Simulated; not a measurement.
# HfS2 (P-3m1): spin-orbit coupling beyond the local functionals

Wanted: gaps of HfS2 (P-3m1) with and without spin-orbit coupling, with cost.

Method: density functionals with and without spin-orbit coupling, plane waves, PAW.

**The experiments to reproduce.**

- Gap 1.96 eV: fundamental indirect gap, quoted from earlier experiment; bulk crystal (quoted in “Stress-Tuned Optical Transitions in Layered 1T-MX2 (M= Hf, Zr, Sn; X= S, Se) Crystals”, 2022, arxiv:2210.12074).

Report form: the programs' logs are mostly left out.

### 1. Set-up

The structure is trigonal, space group P-3m1 (No. 164). The conventional cell has a = 3.635 Å, b = 3.635 Å, c = 5.850 Å, α = 90.00°, β = 90.00°, γ = 120.00°. Nearest to Hf lie 6 S at 2.55 Å. S has 3 Hf at 2.55 Å nearest. Farther neighbours and most contacts between anions are not listed.

Geometry: measured lattice cell, ions relaxed with PBE; the structure entry is the Materials Project's. The runs that relaxed it are not among those shown. Spin-orbit coupling is left out unless a step names it.

### 2. HSE06, 6×6×2 mesh

This step: DFT, HSE06, plane waves, PAW; PAW set soft_1.

Input file input.yaml:

```yaml
crystal:
  lattice:
    - [3.635, 0.0, 0.0]
    - [-1.8175, 3.148002, 0.0]
    - [0.0, 0.0, 5.85]
  atoms:
    - { symbol: Hf, position: [0.0, 0.0, 0.0] }
    - { symbol: S, position: [0.6666666667, 0.3333333333, 0.753059903] }
    - { symbol: S, position: [0.3333333333, 0.6666666667, 0.246940097] }
kpoints:
  mp_grid: { grid: [6, 6, 2] }
  band_path:
    path:
      - [0.0, 0.0, 0.0]
      - [0.50000002, -3.0e-08, 0.0]
      - [0.33333335, 0.33333329, 0.0]
      - [0.0, 0.0, 0.5]
      - [0.50000002, -3.0e-08, 0.5]
      - [0.33333335, 0.33333329, 0.5]
      - [0.033333335, 0.033333329, 0.0]
      - [0.0, 0.25, 0.25]
    npoints: 1
hamiltonian:
  xc: hse06
  pseudopotentials: { kind: paw, paw: { folder: soft_1 } }
scf:
  occupations: { method: fixed }
  n_extra_bands: 5
output:
  eigenvalues: true
```

Run with:

```sh
$ dft run input.yaml --threads 3 --pin off --max-ram 92160MiB --backend cuda --events-out ev --progress --plain --runs-dir out --devices 1 --max-vram 13GiB
```

Elapsed: 17 s, on 1 × NVIDIA H100 80GB HBM3 (shared by 6 runs) with 3 threads of AMD EPYC 7R13 (Zen 3), shared host; peak memory 1.1 GiB; 15 s of CPU time.

This step gave:

```
gap                     : 1.812 eV
valence top at          : k = (0.033, 0.033, 0.000)
conduction bottom at    : L
least direct gap        : 2.805 eV
exact-exchange fraction : 0.25
```

The gap is indirect, with the least direct gap 0.99 eV higher.

### 3. HSE06+SOC, 6×6×2 mesh

Spin-orbit coupling can split or shift the edges; a non-collinear run measures by how much.

This step: DFT, HSE06 with spin-orbit coupling, plane waves, PAW; PAW set soft_1.

input.yaml: that of step 2 with these lines changed.

```diff
@@ -24,6 +24,9 @@
   xc: hse06
-  pseudopotentials: { kind: paw, paw: { folder: soft_1 } }
+  pseudopotentials: { kind: paw_fr, paw: { folder: soft_1 } }
 scf:
-  occupations: { method: fixed }
-  n_extra_bands: 5
+  occupations: { method: fermi_dirac, width: 0.02 }
+  n_extra_bands: 10
+magnetization:
+  noncollinear: true
+  spin_orbit: true
 output:
```

Wall time 50 s (1 × NVIDIA H100 80GB HBM3 (shared by 6 runs) with 3 threads); peak memory 1.7 GiB; 82 s of CPU time.

Numbers from this step:

```yaml
gap: 1.796 eV
valence_top_at: Γ
conduction_bottom_at: L
least_direct_gap: 2.777 eV
exact_exchange_fraction: 0.25
```

The gap stands −0.02 eV against HSE06.

### 4. Together

Times are wall times on 1 × NVIDIA H100 80GB HBM3 (shared by 6 runs) with 3 threads of AMD EPYC 7R13 (Zen 3), shared host, good to a factor of about two.

```
level  gap (eV)  with coupling (eV)  change (eV)  time  with coupling
HSE06      1.81                1.80        −0.02  17 s           50 s
```

### 5. Results

| Property | Result |
| --- | --- |
| HSE06 | 1.81 eV |
| HSE06+SOC | 1.80 eV |

Spin-orbit coupling changes the gap by −0.02 eV and the least direct gap by −0.03 eV. Against experiment, by HSE06+SOC: the gap of 1.80 eV lies −0.16 eV from the measured 1.96 eV (indirect, quoted 2022). The lattice is static and excitons are left out.

[Paths, hosts, dates, memory and timing lines, banners, echoed tables and standing remarks are left out of the program output.]

[Logs are printed without paths, hosts, clocks, repeated set-up lines and the standing remarks that a program may print on its own settings, such as how far it seeks lower states.]

[Runs of the session that timed out or met a known fault of the program may be left out.]

[Cells called generated may have been cut or substituted from an entry of the Crystallography Open Database or the Materials Project.]

[Hosts, paths, dates, database ids (printed as entryN), source tags and the programs' standing remarks are cut or masked in the printed files.]
